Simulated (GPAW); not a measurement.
# Dielectric function and optical constants of Cu2Se (Berzelianite)

Aim: the dielectric function of Cu2Se (Berzelianite), and the optical constants that follow from it. The cell comes from an older database entry, whose edges can differ from later determinations, mostly by under a per cent.

Calculated with GPAW 26.7.0; DFT, RPBE, plane-wave PAW (GPAW data sets), scalar-relativistic, RPA, optical limit.

The database entry behind the starting cell is an old determination (1945), so it need not match the best structure at ambient conditions.

## Step 1: The starting structure

Symmetry: F-43m, No. 216, cubic system. The conventional cell has a = 5.840 Å, b = 5.840 Å, c = 5.840 Å, α = 90.00°, β = 90.00°, γ = 90.00°. Nearest to Se lie 10 Cu at 2.53 to 2.92 Å. Nearest to Cu lie 4 Cu at 2.53 Å and 6 Se at 2.92 Å. Nearest to Cu lie 4 Se at 2.53 Å and 4 Cu at 2.53 Å. Farther neighbours and most contacts between anions are not listed.

## Step 2: Ground state

The self-consistent density comes first; it also tells whether there is a gap, which decides the occupations and the need for a Drude term.

This step: DFT, RPBE, plane-wave PAW (GPAW data sets), scalar-relativistic, ground state (GPAW 26.7.0).

Input file gs.py:

```python
from ase import Atoms
from ase.dft.bandgap import bandgap
from gpaw import GPAW, PW, FermiDirac

atoms = Atoms(['Se', 'Cu', 'Cu'],
              cell=[[0.000000000000, 2.920000000000, 2.920000000000],
                    [2.920000000000, 0.000000000000, 2.920000000000],
                    [2.920000000000, 2.920000000000, 0.000000000000]],
              scaled_positions=[[0.000000000000, 0.000000000000, 0.000000000000],
                                [0.500000000000, 0.500000000000, 0.500000000000],
                                [0.750000000000, 0.750000000000, 0.750000000000]],
              pbc=[True, True, True])
atoms.calc = GPAW(mode=PW(450), xc='RPBE', kpts={'size': (7, 7, 7), 'gamma': True},
                  occupations=FermiDirac(0.05), maxiter=150, txt='gs.txt')
print('energy (eV)', atoms.get_potential_energy())
print('Fermi level (eV)', atoms.calc.get_fermi_level())
print('valence electrons', atoms.calc.get_number_of_electrons())
print('gap (eV)', bandgap(atoms.calc, output=None)[0])
print('direct gap (eV)', bandgap(atoms.calc, direct=True, output=None)[0])
atoms.calc.write('gs.gpw')
```

Run with:

```bash
> OMP_NUM_THREADS=1 python gs.py
```

Numbers of over 12 decimals in the logs are rounded to 6 here.

Output:

```text
__  _  _
 | _ |_)|_||  |
 |__||  | ||/\| - 26.7.0

Versions:
  Python: 3.12.14
  ASE:    3.29.0
  Numpy:  2.5.5
  Scipy:  1.18.1
  Libxc:  7.0.0

Input parameters:
  mode=PW(ecut=450.000000),
  kpts=MonkhorstPack(size=(7, 7, 7), gamma=True),
  maxiter=150,
  occupations=Occupations(name='fermi-dirac', width=0.05, fixmagmom=False),
  xc=XC(name='RPBE')

Diagonalizing LCAO Hamiltonian
Converting LCAO to pw mode

                     Cu

                Cu

       Se

Atoms  # Å, Bohr magnetons
|   | symbol |        x |        y |        z |    initial magnetic moments |
| 0 |     Se | 0.000000 | 0.000000 | 0.000000 | ( 0.0000,  0.0000,  0.0000) |
| 1 |     Cu | 2.920000 | 2.920000 | 2.920000 | ( 0.0000,  0.0000,  0.0000) |
| 2 |     Cu | 4.380000 | 4.380000 | 4.380000 | ( 0.0000,  0.0000,  0.0000) |

Unit cell  # Å
| periodic |        x |        y |        z |  lengths |    angles |
|      yes | 0.000000 | 2.920000 | 2.920000 | 4.129504 | 60.000000 |
|      yes | 2.920000 | 0.000000 | 2.920000 | 4.129504 | 60.000000 |
|      yes | 2.920000 | 2.920000 | 0.000000 | 4.129504 | 60.000000 |

Number of symmetries: 24
Symmetry operations  # r_c * U_cc + t_c -> r_c
|    | kind |            matrix            |
|  0 |  E   |  1, 0, 0,  0, 1, 0,  0, 0, 1 |
|  1 |  σ   |  1, 0, 0,  0, 0, 1,  0, 1, 0 |
|  2 |  σ   |  1, 0,-1,  0, 1,-1,  0, 0,-1 |
|  3 |  C3  |  1, 0,-1,  0, 0,-1,  0, 1,-1 |
|  4 |  C3  |  1,-1, 0,  0,-1, 1,  0,-1, 0 |
|  5 |  σ   |  1,-1, 0,  0,-1, 0,  0,-1, 1 |
|  6 |  σ   |  0, 1, 0,  1, 0, 0,  0, 0, 1 |
|  7 |  C3  |  0, 1, 0,  0, 0, 1,  1, 0, 0 |
|  8 |  C2  |  0, 1,-1,  1, 0,-1,  0, 0,-1 |
|  9 |  S4  |  0, 1,-1,  0, 0,-1,  1, 0,-1 |
| 10 |  C3  |  0, 0, 1,  1, 0, 0,  0, 1, 0 |
| 11 |  σ   |  0, 0, 1,  0, 1, 0,  1, 0, 0 |
| 12 |  S4  |  0, 0,-1,  1, 0,-1,  0, 1,-1 |
| 13 |  C3  |  0, 0,-1,  0, 1,-1,  1, 0,-1 |
| 14 |  S4  |  0,-1, 1,  1,-1, 0,  0,-1, 0 |
| 15 |  C2  |  0,-1, 1,  0,-1, 0,  1,-1, 0 |
| 16 |  C3  |  0,-1, 0,  1,-1, 0,  0,-1, 1 |
| 17 |  S4  |  0,-1, 0,  0,-1, 1,  1,-1, 0 |
| 18 |  S4  | -1, 1, 0, -1, 0, 1, -1, 0, 0 |
| 19 |  C3  | -1, 1, 0, -1, 0, 0, -1, 0, 1 |
| 20 |  C3  | -1, 0, 1, -1, 1, 0, -1, 0, 0 |
| 21 |  S4  | -1, 0, 1, -1, 0, 0, -1, 1, 0 |
| 22 |  σ   | -1, 0, 0, -1, 1, 0, -1, 0, 1 |
| 23 |  C2  | -1, 0, 0, -1, 0, 1, -1, 1, 0 |

BZ-sampling:
  Number of BZ points: 343
  Number of IBZ points: 20

  Monkhorst-Pack size: [7, 7, 7]
  Monkhorst-Pack shift: [0, 0, 0]

K-points  # in reciprocal-cell coordinates
|     |                                coordinates |     weight |
|   0 | (  0.00000000,   0.00000000,   0.00000000) | 0.00291545 |
|   1 | (  0.14285714,   0.14285714,   0.00000000) | 0.01749271 |
|   2 | (  0.14285714,   0.14285714,   0.14285714) | 0.02332362 |
|   3 | (  0.28571429,   0.14285714,   0.14285714) | 0.03498542 |
|   4 | (  0.28571429,   0.28571429,   0.00000000) | 0.01749271 |
|   5 | (  0.28571429,   0.28571429,   0.14285714) | 0.06997085 |
|   6 | (  0.28571429,   0.28571429,   0.28571429) | 0.02332362 |
|   7 | (  0.42857143,  -0.28571429,  -0.28571429) | 0.03498542 |
|   8 | (  0.42857143,   0.28571429,  -0.42857143) | 0.13994169 |
|   9 | (  0.42857143,   0.28571429,  -0.28571429) | 0.06997085 |
| ... |                                            |            |
|  19 | (  0.42857143,   0.42857143,   0.42857143) | 0.02332362 |

Plane wave coefficients: 1087
Cutoff: 450.000000 eV

Spin-components: 1 (collinear spins)
Bands:           21
Projectors:      17
Spin-degeneracy: 2
Datatype:        complex128

Parallelization:
  kpt:    1
  domain: 1
  band:   1

Density:
  Valence electrons: 28.0
  Components: 1
  Grid points: [21 21 21]
  Charge: 0.0  # |e|

Potential:
  Grid points: [21 21 21]

species:
  Se:
    name:    Selenium
    id:
    Z:       34.0
    valence: 6
    core:    28
    charge:  0.0  # [|e|]
    compensation charges:
      type: gauss
      rc: 0.27  # [Å]
      lmax: 2
    cutoffs:
      filter: 1.77  # [Å]
      core: 2.67  # [Å]
    projectors
    | kind |    occ | energy [eV] | rcut [Å] |
    |   4s |  2.000 |     -17.221 |    0.847 |
    |   4p |  4.000 |      -6.481 |    1.005 |
    |    s |        |       9.991 |    0.847 |
    |    p |        |      20.730 |    1.005 |
    |    d |        |       0.000 |    0.847 |

    Using partial waves for Se as LCAO basis

  Cu:
    name:    Copper
    id:
    Z:       29.0
    valence: 11
    core:    18
    charge:  0.0  # [|e|]
    compensation charges:
      type: gauss
      rc: 0.33  # [Å]
      lmax: 2
    cutoffs:
      filter: 2.06  # [Å]
      core: 2.43  # [Å]
    projectors
    | kind |    occ | energy [eV] | rcut [Å] |
    |   4s |  1.000 |      -4.495 |    1.164 |
    |   4p |  0.000 |      -0.718 |    1.164 |
    |   3d | 10.000 |      -4.953 |    1.058 |
    |    s |        |      22.716 |    1.164 |
    |    p |        |      26.494 |    1.164 |
    |    d |        |      22.259 |    1.058 |

    Using partial waves for Cu as LCAO basis

Reference energy: -156164.151976  # eV

eigensolver:
  PPCG
  Converge bands: occupied
  niter=2

density mixing:
  MSR1-Mixer
  Pratt-step length: 0.05
  Maximum mixing coefficient: 0.75
  Old densities: 10
  SVD Regularization: 0.005
  Good broyden scale: 1.0
  Trust region scale: 1.0
  Backstep threshold: 4.0
  History deletion threshold: 6.0
  Fourier metric: weight=20.0, sigma=0.015

occupation numbers:
  Fermi-Dirac:
    width: 0.0500  # eV

poisson solver:
  ecut: 3600.000000  # eV

xc functional:
  name: RPBE with 2 nearest neighbor stencil

convergence criteria:
- Maximum [total energy] change in last 3 cyles: 0.0005 eV / valence electron
- Maximum integral of absolute [dens]ity change: 0.0001 electrons / valence electron
- Maximum integral of absolute [eigenst]ate change: 4e-08 eV^2 / valence electron
maximum number of iterations: 150

SCF iterations
|iter     |      energy | eigst |  dens |
|iter:   1||  -10.469666 | +0.15 |       |
|iter:   2||   -9.920869 | -2.00 | -1.08 |
|iter:   3||   -9.373153 | -1.55 | -1.20 |
|iter:   4||   -9.354658 | -3.16 | -1.62 |
|iter:   5||   -9.349874 | -3.55 | -1.80 |
|iter:   6||   -9.348020c| -3.89 | -2.09 |
|iter:   7||   -9.348045c| -5.69 | -3.03 |
|iter:   8||   -9.348077c| -6.22 | -3.27 |
|iter:   9||   -9.348082c| -6.86 | -3.96 |
|iter:  10||   -9.348082c| -7.85c| -4.38c|

Converged in 10 steps
SCF loop duration: 9.692 s (0.969 s/step)
Energy contributions relative to reference atoms: (reference = -156164.151976)

Energy contributions:
  Kinetic:          -9.018162
  Coulomb:           5.734879
  Zero:              0.197480
  External:          0.000000
  Xc:               -6.260154
  Entropy:          -0.004250
  Spinorbit:         0.000000
  ----------------------------
  Free energy:      -9.350207
  Extrapolated:     -9.348082

dipole moment: (-19.100177, -19.100177, -19.100177)  # |e|*Ang

Fermi level: 6.907
Eigenvalues  # (at kpt = [0.000, 0.000, 0.000])
| band index |      eig [eV] | occ [0-2] |
|          0 |        -7.402 |     2.000 |
|        ... |               |           |
|          7 |         4.584 |     2.000 |
|          8 |         4.584 |     2.000 |
|          9 |         5.274 |     2.000 |
|         10 |         5.274 |     2.000 |
|         11 |         5.292 |     2.000 |
|         12 |         6.665 |     1.984 |
|         13 |         6.665 |     1.984 |
|         14 |         6.665 |     1.984 |
|         15 |        12.276 |     0.000 |
|         16 |        12.276 |     0.000 |
|         17 |        12.276 |     0.000 |
|         18 |        15.284 |     0.000 |
|         19 |        15.284 |     0.000 |
|         20 |        15.464 |     0.000 |

No gap
No difference between direct/indirect transitions

--- standard output ---
energy (eV) -9.348082
Fermi level (eV) 6.907018
valence electrons 28.0
gap (eV) 0.0
direct gap (eV) 0.0
```

Elapsed: 12 s, on 1 thread of Intel Xeon Platinum 8488C (Sapphire Rapids), shared host; peak memory 0.14 GiB.

This step gave:

* energy: -9.348 eV
* Fermi energy: 6.907 eV
* electrons: 28

There are states at the Fermi level within the smearing, so the occupations stay smeared and the carriers get a Drude term.

## Step 3: Bands for the response

The response needs many more empty bands than the density does.

This step: DFT, RPBE, plane-wave PAW (GPAW data sets), scalar-relativistic, bands at fixed density (GPAW 26.7.0).

Input file nscf.py:

```python
from ase.dft.bandgap import bandgap
from gpaw import GPAW, FermiDirac

calc = GPAW('gs.gpw').fixed_density(kpts={'size': (16, 16, 16), 'gamma': True}, nbands=46, convergence={'bands': 40},
                                    occupations=FermiDirac(0.05), txt='nscf.txt')
print('gap (eV)', bandgap(calc, output=None)[0])
print('direct gap (eV)', bandgap(calc, direct=True, output=None)[0])
print('top band over the Fermi level (eV)', min(calc.get_eigenvalues(kpt=k)[39] for k in range(len(calc.get_ibz_k_points()))) - calc.get_fermi_level())
calc.write('full.gpw', mode='all')
```

Run with:

```bash
> OMP_NUM_THREADS=1 python nscf.py
```

Output:

```text
Diagonalizing LCAO Hamiltonian
Converting LCAO to pw mode
convergence criteria:
- Maximum integral of absolute [eigenst]ate change: 4e-08 eV^2 / valence electron
maximum number of iterations: 150

SCF iterations
|iter     |      energy | eigst |  dens |
|iter:   1||             | +3.25 |       |
|iter:   2||             | +1.80 |       |
|iter:   3||             | +0.82 |       |
|iter:   4||             | -0.28 |       |
|iter:   5||             | -1.27 |       |
|iter:   6||             | -2.19 |       |
|iter:   7||             | -2.89 |       |
|iter:   8||             | -3.60 |       |
|iter:   9||             | -4.25 |       |
|iter:  10||             | -4.92 |       |
|iter:  11||             | -5.55 |       |
|iter:  12||             | -6.28 |       |
|iter:  13||             | -6.88 |       |
|iter:  14||             | -7.48c|       |
SCF steps: 14
  __  _  _
 | _ |_)|_||  |
 |__||  | ||/\| - 26.7.0

Versions:
  Python: 3.12.14
  ASE:    3.29.0
  Numpy:  2.5.5
  Scipy:  1.18.1
  Libxc:  7.0.0

Input parameters:
  mode=PW(ecut=450.000000),
  convergence={'bands': 40},
  gpts=array([21, 21, 21]),
  kpts=MonkhorstPack(size=(16, 16, 16), gamma=True),
  maxiter=150,
  nbands=46,
  occupations=Occupations(name='fermi-dirac', width=0.05, fixmagmom=False),
  parallel={},
  xc=XC(name='RPBE')

--- standard output ---
gap (eV) 0.0
direct gap (eV) 0.0
top band over the Fermi level (eV) 29.638821
```

It took 3.1 min on 1 thread; peak memory 0.3 GiB.

## Step 4: Dielectric function, RPA

Local fields let the induced charge screen the field inside the cell, which as a rule lowers ε, most along directions where the density is uneven.

This step: DFT, RPBE, plane-wave PAW (GPAW data sets), scalar-relativistic, RPA, optical limit (GPAW 26.7.0).

Input file df.py:

```python
from gpaw.response.df import DielectricFunction

df = DielectricFunction('full.gpw', frequencies={'type': 'nonlinear', 'domega0': 0.03, 'omega2': 8},
                        ecut=80,
                        eta=0.05,
                        nbands=40,
                        rate=0.2,
                        txt='df.txt')
for direction in ['x']:
    df.get_dielectric_function(xc='RPA', direction=direction, filename=f'df_{direction}.csv')
```

Run with:

```bash
> OMP_NUM_THREADS=1 python df.py
```

Output:

```text
Using integrator: PointIntegrator
NonLinearFrequencyDescriptor(from 0.000 to 49.845 eV, 465 points)
Nonperiodic BCs:  [False False False]
Using integrator: PointIntegrator
NonLinearFrequencyDescriptor(from 0.000 to 49.845 eV, 465 points)
Nonperiodic BCs:  [False False False]
Using integrator: PointIntegrator

Calculating chi0 body with:
    Ground state adapter containing:
    Number of spins: 1
    Number of kpoints: 4096
    Number of irreducible kpoints: 145
    Number of completely occupied states: 12
    Number of partially occupied states: 15

    Linear response parametrization:
    q_c: [0.0, 0.0, 0.0]
    Number of frequency points: 465
    Planewave cutoff: 80.0
    Number of bands: 40
    Number of planewaves: 65
    Broadening (eta): 0.05

Integrating chi0 body.

Symmetries of q_c:
    Direct symmetries (Uq -> q): 24
    Indirect symmetries (TUq -> q): 24
In total 48 allowed symmetries.

145 groups of equivalent kpoints. 96.4599609375% reduction.

Integral kind: spectral function

Calculating chi0 optical extensions with:
    Ground state adapter containing:
    Number of spins: 1
    Number of kpoints: 4096
    Number of irreducible kpoints: 145
    Number of completely occupied states: 12
    Number of partially occupied states: 15

    Linear response parametrization:
    Number of frequency points: 465
    Planewave cutoff: 80.0
    Number of bands: 40
    Number of planewaves: 65
    Broadening (eta): 0.05
Integrating chi0 head and wings.

Symmetries of q_c:
    Direct symmetries (Uq -> q): 24
    Indirect symmetries (TUq -> q): 24
In total 48 allowed symmetries.

145 groups of equivalent kpoints. 96.4599609375% reduction.

Integral kind: spectral function wings

Calculating drude chi0 with:
    Number of frequency points:465
    Plasma frequency decay rate: 0.2 eV

    Ground state adapter containing:
    Number of spins: 1
    Number of kpoints: 4096
    Number of irreducible kpoints: 145
    Number of completely occupied states: 12
    Number of partially occupied states: 15

Symmetries of q_c:
    Direct symmetries (Uq -> q): 24
    Indirect symmetries (TUq -> q): 24
In total 48 allowed symmetries.

145 groups of equivalent kpoints. 96.4599609375% reduction.

Integral kind: intraband
Plasma frequency:
[[0.99-0.j 0.  -0.j 0.  -0.j]
 [0.  -0.j 0.99-0.j 0.  +0.j]
 [0.  -0.j 0.  +0.j 0.99-0.j]]
```

It took 31 s on 1 thread; peak memory 0.33 GiB.

Numbers from this step:

- centre of weight of the strongest loss peak in the window: 18.38 eV

Some rows of df_x.csv (energy; Re and Im without local fields; Re and Im with them):

```text
0.000000, 58.378472, -0.000000, 57.658896, -0.000000
0.651243, 18.702620, 16.357662, 18.045952, 16.316081
1.347938, 16.609528, 16.826751, 15.926686, 16.723202
2.095014, 10.213237, 18.394361, 9.378677, 17.997385
2.898142, 1.512952, 13.577476, 0.838236, 13.155712
3.763875, 1.985677, 10.835271, 1.482295, 9.915742
4.699832, 0.862861, 9.468479, 0.612108, 8.571073
5.714917, -2.514182, 9.451727, -1.615547, 8.710980
6.819608, -3.677286, 5.311290, -3.561472, 5.127510
8.026317, -2.671106, 5.177168, -1.664057, 4.698346
9.349861, -1.884095, 3.024894, -1.182334, 2.681038
10.808071, -1.112408, 1.231402, -1.030013, 1.304719
12.422601, -0.538946, 1.026255, -0.480101, 0.992293
14.220012, -0.285100, 0.782392, -0.256274, 0.727687
16.233242, -0.063177, 0.663211, 0.057036, 0.641146
18.503643, 0.060950, 0.572831, 0.244988, 0.605181
21.083856, 0.267630, 0.333245, 0.333364, 0.346633
24.041937, 0.406935, 0.267143, 0.479635, 0.321308
27.467452, 0.487245, 0.209582, 0.538629, 0.273620
```

The Im ε, E ∥ x has structure finer than the step of the table below, so its rows give means over 1 eV, whole bins alone (the curve runs from 0.619 to 29.5 eV). Peaks (eV: height): 0.7: 16.3, 1.0: 17.7, 1.3: 16.7, 2.1: 18.3, 2.7: 21.7, 3.7: 12.0.

Sum at mesh points, not converged in k. Im ε, E ∥ x against photon energy; means over each step:

```tsv
photon energy (eV)	Im ε, E ∥ x
2	15.5
3	12.4
4	10.1
5	8.13
6	7.87
7	4.43
8	3.91
9	2.51
10	2.13
11	1.35
12	1.06
13	0.949
14	0.803
15	0.698
16	0.617
17	0.546
18	0.574
19	0.562
20	0.433
21	0.370
22	0.375
23	0.346
24	0.321
25	0.312
26	0.302
27	0.286
28	0.268
```

Values under 1 per cm are given as 1; sum at mesh points, not converged in k. Table of absorption coefficient, E ∥ x by photon energy:

```tsv
photon energy (eV)	absorption coefficient, E ∥ x (1/cm)
1.01	1.9e5
1.99	3.9e5
3.02	8.6e5
3.98	8.4e5
4.98	9.1e5
6.02	1.3e6
6.99	1.5e6
8.03	1.5e6
9.02	1.2e6
10.03	1.5e6
11.03	1.3e6
12.02	1.2e6
13.00	1.2e6
14.04	1.1e6
14.96	9.8e5
16.03	8.4e5
16.96	7.7e5
18.05	8.0e5
18.97	8.7e5
20.06	7.1e5
20.95	6.3e5
22.02	5.8e5
23.01	6.0e5
24.04	5.4e5
24.97	5.4e5
25.94	5.3e5
26.95	5.3e5
28.00	5.1e5
28.92	5.0e5
```

The Im ε, E ∥ x has structure finer than the step of the table below, so its rows give means over 1 eV, whole bins alone (the curve runs from 0.619 to 29.5 eV). Peaks (eV: height): without local fields 0.7: 16.4, 1.0: 17.8, 1.3: 16.8, 2.1: 18.8, 2.6: 22.3, 3.7: 13.3, 5.6: 11.3; with local fields 0.7: 16.3, 1.0: 17.7, 1.3: 16.7, 2.1: 18.3, 2.7: 21.7, 3.7: 12.0.

Sum at mesh points, not converged in k. Table of Im ε, E ∥ x by photon energy; means over each step:

```tsv
photon energy (eV)	without local fields	with local fields
2	15.9	15.5
3	12.9	12.4
4	11.1	10.1
5	9.17	8.13
6	8.49	7.87
7	4.74	4.43
8	4.44	3.91
9	2.82	2.51
10	1.91	2.13
11	1.27	1.35
12	1.05	1.06
13	0.949	0.949
14	0.847	0.803
15	0.792	0.698
16	0.675	0.617
17	0.614	0.546
18	0.595	0.574
19	0.522	0.562
20	0.400	0.433
21	0.367	0.370
22	0.348	0.375
23	0.301	0.346
24	0.270	0.321
25	0.262	0.312
26	0.238	0.302
27	0.216	0.286
28	0.190	0.268
```

The reflectivity at normal incidence, E ∥ x has structure finer than the step of the table below, so its rows give means over 1 eV, whole bins alone (the curve runs from 0.619 to 29.5 eV). Peaks (eV: height): 1.0: 49.0, 2.7: 56.2, 3.7: 42.0, 7.0: 54.3, 8.6: 49.6, 9.8: 47.7.

Sum at mesh points, not converged in k. Reflectivity at normal incidence, E ∥ x against photon energy; means over each step:

```tsv
photon energy (eV)	reflectivity at normal incidence, E ∥ x (%)
2	44.4
3	43.4
4	39.4
5	37.3
6	42.7
7	47.8
8	38.8
9	40.2
10	44.5
11	40.1
12	35.5
13	29.9
14	25.8
15	21.6
16	17.2
17	13.2
18	10.2
19	11.2
20	10.0
21	7.36
22	5.53
23	5.17
24	4.20
25	3.74
26	3.31
27	3.17
28	2.97
```

The loss function −Im 1/ε at q → 0, E ∥ x has structure finer than the step of the table below, so its rows give means over 1 eV, whole bins alone (the curve runs from 0.619 to 29.5 eV). Peaks (eV: height): 16.7: 1.80, 19.4: 1.81.

Sum at mesh points, not converged in k. Table of loss function −Im 1/ε at q → 0, E ∥ x by energy loss; means over each step:

```tsv
energy loss (eV)	loss function −Im 1/ε at q → 0, E ∥ x
2	0.0418
3	0.0865
4	0.0956
5	0.123
6	0.122
7	0.172
8	0.220
9	0.293
10	0.293
11	0.468
12	0.671
13	0.877
14	1.14
15	1.41
16	1.61
17	1.68
18	1.46
19	1.55
20	1.71
21	1.46
22	1.20
23	1.14
24	0.985
25	0.905
26	0.829
27	0.794
28	0.745
```

At chosen wavelengths:

```tsv
wavelength (nm)	n	k	R (%)	1/α
1550	4.39	0.921	41.3	134 nm
1064	4.18	1.809	44.4	47 nm
532	3.73	2.093	44.2	20 nm
450	2.41	2.831	50.9	13 nm
365	2.46	1.439	30.0	20 nm
248	2.11	1.826	35.1	11 nm
193	1.67	2.243	45.1	6.8 nm
```

In reflection the computed colour is light grey: x = 0.305, y = 0.315, luminous reflectivity 45 %.

## Step 5: Outcome

| Item | Value |
| --- | --- |
| centre of weight of the strongest loss peak in the window, first axis | 18.4 eV |

At this level (RPBE, RPA) Cu2Se is a metal. The mesh is too coarse to trust the carriers' weight, the reflectivity or the colour to better than tens of per cent. In reflection the computed colour is light grey: x = 0.305, y = 0.315, luminous reflectivity 45 %. The carriers' damping of 0.2 eV is typed, not computed; it shapes the response at the lowest energies. The run has no spin polarisation; magnetic order or correlation, untested here, could change the spectrum. The curves end at 29 eV, about where the summed bands run out. In this version of GPAW the matrix elements of the optical limit are incomplete, which can lower ε − 1 by up to a tenth where first-row anions or d states rule, and shift it by more in d metals. GPAW's carrier term has the form −ωp²/(ω + i·rate)², which damps like twice the rate and fails at low energy, so the curves leave the lowest energies out. The sum runs over mesh points 0.12 Å⁻¹ apart with no interpolation, so peaks are partly noise of the mesh, and the Drude plasma energy, a sum over the Fermi surface, isn't converged.

[Machine, clock and banner lines and Python warnings are left out of the logs.]

[Logs are printed without paths, hosts, clocks, repeated set-up lines and the standing remarks that a program may print on its own settings, such as how far it seeks lower states.]

[Hosts, paths, dates, database ids (printed as entryN), source tags and the programs' standing remarks are cut or masked in the printed files.]
